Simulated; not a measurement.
# GaN (F-43m): Mg_i (void), q = 0, part 2 of 2

Wanted: the geometry of Mg_i (void) at charge 0 in GaN (F-43m), and the states that it brings. We take a cell of 54 host atoms with 1 Mg put in.

Plane-wave PAW DFT, r2SCAN; relaxation and single points of a defect supercell.

So far: The structure; Relaxation, r2SCAN.

**3. Levels and charges at this geometry**

Level of this step: plane-wave PAW DFT, r2SCAN; single point of a neutral defect supercell on the structure relaxed with r2SCAN; PAW set soft_1.

This run also reports how far each state near the gap is spread, and the spin density at the nuclei.

The input, q0_M2.point/input.yaml:

```yaml
crystal:
  checkpoint: "../q0_M2.relax.run"
  host: checkpoint
basis:
  ecutwfc: 500
  xc_grid: 2
hamiltonian:
  xc: r2scan
  pseudopotentials: { kind: paw, paw: { folder: soft_1 } }
kpoints:
  mp_grid: { grid: [2, 2, 2], shift: [0.5, 0.5, 0.5] }
magnetization:
  spin_polarized: true
  initial_magnetization: 2
  spin_locking: { lock_magnetization: hard }
scf:
  occupations: { method: fixed }
  max_iter: 100
output:
  forces: true
  eigenvalues: true
  charged_corrections:
    epsilon: 6.0
    static_epsilon: 10.56
    defect_position: [0.25, 0.25, 0.916667]
  eigenstates: { localisation: true }
  populations: true
  efg: {}
  band_densities: [{ bands: [v1, v1] }, { bands: [c1, c1] }]
  write_density: true
  write_potential: true
  volumetric_format: npy
  elf: true
checkpoint:
  read: "../q0_M2.relax.run"
  write: "../q0_M2.point.run"
  compress: false
  write_wavefunctions: false
  write_every: 100000
```

Launch:

```console
$ dft run input.yaml --threads 4 --pin off --max-ram 15073MiB --backend cpu --events-out ev --progress --plain --runs-dir out
```

Numbers of over 12 decimals in the logs are rounded to 6 here.

The program printed:

```text
[...]
crystal.checkpoint: the structure is that of <dir>, a `relax` run, at its step 20: its result, under r2scan at a charge of 0 e; 55 atoms read, 0 with a starting moment; crystal.structure_sha256 for this input is
[...]
Crystal: 55 atoms, lattice volume = 614.353 Å³
Basis set: ecut = 500 eV, 15593 PW (Γ), exchange–correlation on 144×144×144 points (8 copies of the dense FFT grid, shifted against one another)
Bands: 304, of which v1, the nominal top of the filled ones, is band 248 counted from 1 (247 counted from 0)
Symmetry: 1 space group operations
[...]
k-points: 4 of 8 (time reversal used)
[...]
Stability of the state it starts from, as read at its close in the collinear treatment: not read, because the mixer in use, unlike msr1, does not test its closes by its own steps (another_mixer); its run was given moments
Starting moments: Σ|m| = 2 μB on 55 of 55 sites; this step starts from the density that it was given
[...]
SCF iter   1: F=—  HF=-114680.446878 eV  |F-HF|=—  |Δ(HF+E_count)|=         —  Δρ=1.27e-6 (↑1.27e-6 ↓1.27e-6)  dr2=3.47e-8  dr2_τ=2.21e-10  dr2_m=8.68e-12  M=2.000 μB ∫|m|=2.122 μB  β_m=1.20  ethr=2.22e-11  ⟨swp⟩=3.0  Hψ=6002  notcnv=0
[...]
SCF iter   2: F=-114680.446878 eV  HF=-114680.446878 eV  |F-HF|=2.44e-8  |Δ(HF+E_count)|=   1.93e-8  Δρ=9.97e-7 (↑9.95e-7 ↓9.97e-7)  dr2=2.17e-8  dr2_τ=1.37e-10  dr2_m=8.69e-13  M=2.000 μB ∫|m|=2.122 μB  ethr=6.99e-12  ⟨swp⟩=6.0  Hψ=12171  notcnv=0
SCF 1 converged in 2 iterations: F = -114680.446878 eV  dr2 = 2.17e-8
[...]
this state was not tested for a lower state beside it, because the mixer in use, unlike msr1, does not test its closes by its own steps (another_mixer; see scf.mixing.algorithm and scf.lower_state_search)
SCF converged after 2 iterations
Magnetization: 2.0000 μB (249.0000 up, 247.0000 down)
Absolute magnetization: 2.0946 μB (∫|ρ↑−ρ↓|, with the PAW one-centre terms)
[...]
Per-site moments (μB) at R_I (Å): [(0.00297498, 0.800443), (0.029484, 0.809020), (0.00420798, 0.796695), [... 52 left out ...]
Free energy (F): -114680.446878 eV
[...]
Internal energy: -114680.446878 eV  (E = F + TS)
E sigma→0 (E₀):  -114680.446878 eV
Fermi energy:    12.952905 (↑ 13.519007, ↓ 9.719702) eV
[...]
--- Forces (eV/Å), atoms counted from 1 ---
  atom   1  Ga    -0.00113447    -0.00132225    -0.00336220
  atom   2  N      0.00357440     0.00573783     0.00716334
  [... 4 atoms left out ...]
  atom   7  Ga     0.00058305     0.00164308     0.00229473
  atom   8  N      0.00098124     0.00512421    -0.00268274
  [... 3 atoms left out ...]
  atom  12  N      0.00421618    -0.00240348    -0.00668503
  [... 6 atoms left out ...]
  atom  19  Ga     0.00266023    -0.00005660     0.00245572
  atom  20  N      0.00402548     0.00264731    -0.00523871
  [... 3 atoms left out ...]
  atom  24  N     -0.00340595     0.00482270    -0.00788470
  [... 4 atoms left out ...]
  atom  29  Ga    -0.00555471    -0.00708350     0.00149433
  atom  30  N      0.00585783     0.00499481     0.00466126
  [... 24 atoms left out ...]
  atom  55  Mg    -0.00818893    -0.01057574     0.00049579
  max |Σ_I F_I| component: 1.71e-3 eV/Å
--- PAW observables at the nuclei: V_zz in 10²¹ V/m², potentials from the cell's mean, atoms counted from 1 ---
  [... 2 lines on atoms farther from the defect left out ...]
  atom   2  N  V_zz =    +0.785112   η = 0.9561   by run symmetry: allowed
            electrostatic potential = -518.013148 V   contact ρ = 1413.448164 e/Å³   contact ρ_s (e/Å³): all electrons +1.186024, valence +1.162842
  [... 8 lines on atoms farther from the defect left out ...]
  atom   7  Ga V_zz =   -10.258119   η = 0.3653   by run symmetry: allowed
[...]
atom   8  N  V_zz =    +2.061199   η = 0.5209   by run symmetry: allowed
[...]
atom  12  N  V_zz =    +1.356624   η = 0.3198   by run symmetry: allowed
[...]
atom  19  Ga V_zz =   -10.266147   η = 0.3655   by run symmetry: allowed
[...]
atom  20  N  V_zz =    +2.062009   η = 0.5209   by run symmetry: allowed
[...]
atom  24  N  V_zz =    +1.357498   η = 0.3191   by run symmetry: allowed
[...]
atom  29  Ga V_zz =   -11.737670   η = 0.5113   by run symmetry: allowed
[...]
atom  30  N  V_zz =    -3.796200   η = 0.3174   by run symmetry: allowed
[...]
atom  55  Mg V_zz =    -1.787937   η = 0.3632   by run symmetry: allowed
[...]
--- Band table (eV; the first three rows and the last of 8) ---
[...]
[... further k-points left out ...]
--- Löwdin populations: 55 sites ---
  site symbol       q [e]    m [muB]
     0     Ga     12.1831     0.0180
     1      N      5.8278     0.0384
  [... 4 atoms left out ...]
     6     Ga     12.2971     0.0343
     7      N      5.8924     0.0834
  [... 3 atoms left out ...]
    11      N      5.8588     0.0358
  [... 6 atoms left out ...]
    18     Ga     12.2971     0.0344
    19      N      5.8925     0.0834
  [... 3 atoms left out ...]
    23      N      5.8588     0.0358
  [... 4 atoms left out ...]
    28     Ga     12.3130     0.0274
    29      N      5.9981     0.0185
  [... 24 atoms left out ...]
    54     Mg      8.2812     0.0076
  spilling = 0.001919 (of n_electrons = 496.000000)
--- Band densities, each state counted as filled ---
  window                                       electrons  max residual (eV)  cut levels
  bands: [v1, v1]                    1.000000 + 1.000000             4.8e-5           0
  bands: [c1, c1]                    1.000000 + 1.000000             5.5e-5           0
```

It took 79 s on 4 threads of AMD EPYC 7R13 (Zen 3), shared host; peak memory 5 GiB.

States next to the filling edge at the first k-point, on the run's own zero (eigenstates.tsv). The participation number counts the atoms that a state is spread over, of 55; bands count from 0.

```csv
spin,band,energy (eV),occupation,participation,largest share on,share
down,241,8.983,1.00,30.9,N30,0.06
down,242,9.135,1.00,21.7,N26,0.13
down,243,9.166,1.00,34.4,N30,0.05
down,244,9.343,1.00,16.4,N30,0.19
down,245,9.643,1.00,32.2,N36,0.05
down,246,9.720,1.00,24.1,N30,0.13
down,247,12.387,0.00,42.9,Ga25,0.07
down,248,13.313,0.00,18.8,Ga25,0.19
down,249,14.214,0.00,45.1,Ga29,0.06
down,250,14.286,0.00,43.2,Ga29,0.05
down,251,14.385,0.00,51.3,Ga11,0.03
up,243,9.113,1.00,34.1,N30,0.06
up,244,9.293,1.00,15.6,N30,0.20
up,245,9.584,1.00,32.0,N18,0.05
up,246,9.660,1.00,23.0,N30,0.13
up,247,11.677,1.00,12.8,Ga25,0.22
up,248,12.726,1.00,46.6,Ga25,0.07
up,249,14.108,0.00,43.6,Ga29,0.07
up,250,14.181,0.00,41.7,Ga29,0.05
up,251,14.273,0.00,50.8,Ga11,0.03
up,252,14.436,0.00,44.1,N2,0.05
up,253,14.585,0.00,34.0,Ga19,0.06
```

Under r2SCAN at the first k-point of a 2×2×2 shifted mesh, the highest filled state is spin up, spread over 47 of 55 atoms, and the lowest empty one, 0.34 eV below it, is spin down, spread over 43 of 55 atoms.

Valence electrons by atom (Löwdin), nearest atoms first, with the excess over far atoms of the same element, which can also hold differences between inequivalent host sites (the log counts sites from 0):

```csv
atom,distance from the centre (Å),electrons,excess
Mg55,0.43,8.281,-
Ga19,2.12,12.297,0.129
Ga7,2.12,12.297,0.129
N24,2.18,5.859,0.050
N12,2.18,5.859,0.050
N20,2.20,5.892,0.084
N8,2.20,5.892,0.084
N2,2.24,5.828,0.019
```

The largest moments in the atoms' spheres: N26 0.09, N20 0.07, N8 0.07, N22 0.06, N10 0.06, Ga25 0.06 μB.

Isotropic hyperfine couplings from the contact spin densities (Fermi contact term with core polarisation, no dipolar part), the largest:

```csv
atom,isotope,distance from the centre (Å),contact spin density (e/Å³),A (MHz)
Ga25,69Ga,2.54,11.5,920.4
Ga19,69Ga,2.12,1.67,133.2
Ga7,69Ga,2.12,1.67,133.0
Ga29,69Ga,2.30,1.42,112.9
Ga17,69Ga,3.72,1.07,85.5
Ga41,69Ga,3.72,1.07,85.5
Ga3,69Ga,3.75,0.973,77.6
Ga1,69Ga,3.76,0.943,75.2
Ga49,69Ga,4.89,0.936,74.6
Ga13,69Ga,3.71,0.858,68.4
```

Spin density in the ac plane at fractional y = 0.250, through the centre, with atoms of Ga and Mg within 0.45 Å of it.

Values in e/Å³, 13 rows by 16 columns, each cell a mean:
```
0.00 0.00 0.00 0.00 0.00 0.00 0.00 0.00 0.00 0.00 0.00 0.00 0.00 0.01 0.01 0.01
0.00 0.00 0.00 0.00 0.00 0.00 0.00 0.00 0.00 0.00 0.00 0.00 0.00 0.00 0.01 0.01
0.00 0.00 0.00 0.00 0.00 0.00 0.00 0.00 0.00 0.00 0.00 0.00 0.00 0.00 0.00 0.00
0.00 0.00 0.00 0.00 0.00 0.00 0.00 0.00 0.00 0.00 0.00 0.00 0.00 0.00 0.00 0.00
0.00 0.00 0.00 0.00 0.01 0.00 0.00 0.00 0.00 0.00 0.00 0.00 0.00 0.00 0.00 0.00
0.00 0.00 0.00 0.00 0.01 0.01 0.00 0.00 0.00 0.00 0.00 0.00 0.00 0.00 0.00 0.00
0.00 0.00 0.00 0.00 0.00 0.00 0.00 0.00 0.00 0.00 0.00 0.00 0.00 0.00 0.00 0.00
0.00 0.00 0.00 0.00 0.00 0.00 0.00 0.00 0.00 0.00 0.00 0.00 0.00 0.00 0.00 0.00
0.00 0.00 0.03 0.06 0.05 0.01 0.00 0.00 0.00 0.00 0.00 0.00 0.00 0.00 0.00 0.00
0.00 0.00 0.04 0.13 0.16 0.09 0.01 0.00 0.00 0.00 0.00 0.00 0.00 0.00 0.00 0.00
0.00 0.00 0.01 0.06 0.11 0.09 0.04 0.00 0.00 0.00 0.00 0.00 0.00 0.00 0.00 0.00
0.00 0.00 0.00 0.00 0.02 0.02 0.01 0.00 0.00 0.00 0.00 0.00 0.00 0.00 0.00 0.00
0.00 0.00 0.00 0.00 0.00 0.00 0.00 0.00 0.00 0.00 0.00 0.00 0.00 0.00 0.01 0.00
```
Columns run along a (9.5 Å), rows up along c (9.5 Å). Atoms in or near the plane, at fractional coordinates: Ga at (0.31, 0.11), Mg at (0.28, 0.90).

ELF in the ac plane at fractional y = 0.250, through the centre, with atoms of Ga and Mg within 0.45 Å of it. It is the smooth field of the valence electrons, not physical close to the nuclei.

Values, 13 rows by 16 columns, each cell a mean:
```
0.18 0.20 0.16 0.15 0.27 0.18 0.20 0.13 0.04 0.05 0.14 0.18 0.19 0.13 0.07 0.13
0.10 0.14 0.15 0.08 0.22 0.27 0.06 0.10 0.06 0.05 0.07 0.11 0.15 0.11 0.07 0.08
0.16 0.15 0.20 0.12 0.13 0.15 0.09 0.18 0.14 0.13 0.16 0.13 0.15 0.16 0.13 0.17
0.18 0.18 0.13 0.10 0.16 0.25 0.22 0.13 0.11 0.14 0.19 0.19 0.16 0.11 0.12 0.19
0.18 0.19 0.15 0.07 0.12 0.20 0.20 0.17 0.09 0.08 0.17 0.19 0.19 0.11 0.06 0.14
0.10 0.14 0.12 0.06 0.07 0.13 0.17 0.16 0.10 0.05 0.07 0.12 0.14 0.10 0.05 0.06
0.12 0.14 0.15 0.12 0.14 0.15 0.12 0.14 0.10 0.11 0.13 0.11 0.15 0.15 0.11 0.14
0.18 0.16 0.12 0.12 0.18 0.19 0.18 0.13 0.10 0.14 0.20 0.19 0.15 0.13 0.14 0.19
0.17 0.19 0.19 0.29 0.27 0.19 0.19 0.17 0.07 0.09 0.18 0.18 0.20 0.12 0.08 0.17
0.13 0.15 0.22 0.52 0.55 0.38 0.20 0.14 0.07 0.03 0.09 0.15 0.16 0.12 0.05 0.07
0.09 0.14 0.16 0.26 0.24 0.22 0.23 0.13 0.08 0.07 0.08 0.09 0.14 0.12 0.10 0.10
0.17 0.15 0.19 0.18 0.20 0.11 0.19 0.16 0.12 0.14 0.19 0.16 0.14 0.15 0.16 0.19
0.18 0.22 0.15 0.07 0.14 0.27 0.25 0.15 0.08 0.13 0.19 0.17 0.18 0.11 0.14 0.19
```
Columns run along a (9.5 Å), rows up along c (9.5 Å). Atoms in or near the plane, at fractional coordinates: Ga at (0.31, 0.11), Mg at (0.28, 0.90).

Electrostatic potential energy in the ac plane at fractional y = 0.250, through the centre, with atoms of Ga and Mg within 0.45 Å of it. With pseudopotentials it is smooth inside the atoms' cores, unlike the true potential.

Ten even steps from '_' (-1 eV) to '@' (14 eV), each cell a mean:
```
____..====________::**##%%@@@@@@%%++......::**%%%%##--
**==++**++..________--##@@@@@@@@@@%%**==--==##%%%%%%##
%%%%%%%%##==________..**@@@@@@@@@@@@%%%%%%%%%%%%%%%%%%
%%@@@@@@@@%%==..____..++%%@@@@@@%%%%%%@@@@@@@@@@%%####
++##@@@@@@@@%%++--::==**%%@@@@%%**++**%%@@@@@@@@##++==
....**@@@@@@%%##++==++##%%@@@@##--__..--**@@@@@@##--__
##==..**@@@@%%**::__..++%%@@@@%%--..++::::##@@@@##--..
==**::--##@@%%**::__....++%%@@%%**..==++..--%%@@%%**..
....__::##%%%%##==__..__..**%%@@%%++....__--##%%@@%%++
##++==++##%%%%%%##==..__::**%%%%%%%%**====++##%%@@%%%%
%%%%%%%%%%%%%%%%%%##**++++##%%%%%%%%%%%%%%%%%%@@%%%%%%
%%@@@@@@@@@@%%######%%%%%%%%%%%%%%%%%%@@@@@@@@@@%%####
==##@@@@@@@@##++--==**%%@@@@@@%%**++**##@@@@@@@@##++--
....++%%@@@@##::__....++%%@@@@##==____::**%%@@@@##::__
%%++..**@@@@##--::##==..**%%@@%%==__==--..**%%@@##--::
++##::::##@@%%**..==**..--##@@%%**..--**::::##%%%%**..
....__::##%%%%%%++..____::##%%@@%%++........**%%%%%%++
##++==++####********====++##%%@@@@%%**==--==**%%%%%%%%
@@%%%%%%##**::....::++##%%%%@@@@@@@@@@%%%%%%%%%%%%%%%%
%%@@@@@@%%**..**@@++..**%%@@@@%%%%%%%%@@@@@@@@%%######
**%%@@@@@@##::==@@@@++::##@@@@%%**++**%%@@@@@@%%**==--
__--##%%%%%%++..++@@##..++%%@@##--__..::**%%@@%%++____
++..--**##**++==........++%%@@##--..++--::**%%%%++..--
++--__==++::....::--==++##%%@@%%++..++##::--##%%##--..
```
Columns run along a (9.5 Å; values clipped at the 3rd and 97th percentile), rows up along c (9.5 Å). Atoms in or near the plane, at fractional coordinates: Ga at (0.31, 0.11), Mg at (0.28, 0.90).

From the caveats of place-levels on the r2SCAN run of this state at a 2×2×2 shifted mesh, each cut to its opening words:

- charge 0 (2 μB): its alignment with the host at atomic sites is doubtful: the mean over the far sites moves by -0.1368 eV from their farther parts to their nearer, more than [...]
- charge 0 (2 μB): its moments are held at its close (magnetization.spin_locking), by a field of 0.226 eV a Bohr magneton, and its energy and levels are of the state that this [...]
- charge 0 (2 μB): flagged: stability check not made

**4. Outcome**

* charge: 0
* total moment: 2.00 μB, locked in the input
* energy over the lowest state of this charge, uncorrected: 0.13 eV
* energy gained in the first finished relaxation of this state as set up: 7.68 eV, from the start as set up
* largest displacement from the places given at the start: 0.90 Å
* neighbours of Mg55: N 1.95, N 2.13, N 2.13, Ga 2.25, Ga 2.28, N 2.33, N 2.33 Å
* highest filled state at the first k-point: spin up, spread over 47 of 55 atoms
* lowest empty state at the first k-point: 0.34 eV below it, spin down, spread over 43 of 55 atoms

At charge 0 the cell relaxes by 7.68 eV from its start (a figure that depends in part on that start) in its first finished relaxation; after the last one (r2SCAN) atoms stand up to 0.90 Å from the places given at the start; at the first k-point the highest filled state is spread over 47 of 55 atoms and the lowest empty one lies 0.34 eV below it. place-levels (r2SCAN) holds charge 0 at 0 μB (lowest) and 2 μB (0.13 eV over the lowest), and puts (+1/0) at 2.17 eV (with band filling) (no change of the lowest state) above the valence top, with a gap of 2.17 eV. Another run of this charge, with another spin or start, lies 0.13 eV lower under r2SCAN at a 2×2×2 shifted mesh, a margin that sampling or further relaxation can turn. The energy fell by 7.683 eV from the randomly displaced start; against the sites as typed, Ga25 ends farthest off, by 0.90 Å, once the mean shift is taken out. Under r2SCAN the spin or a carrier reads as spread out; as far as it is, those hyperfine couplings shrink as the cell grows and aren't those of a centre alone. Keep in mind: r2SCAN makes the gap too small and tends to spread out bound carriers.

[Logs are printed without paths, hosts, clocks, repeated set-up lines and the standing remarks that a program may print on its own settings, such as how far it seeks lower states.]

[Hosts, paths, dates, database ids (printed as entryN), source tags and the programs' standing remarks are cut or masked in the printed files.]

[A defect's name tells the site on which it was built; relaxed atoms can leave that site.]

[For some hosts the program warned that the k-mesh of the response run may be too coarse for force constants and the static dielectric constant; such warnings are not shown here.]
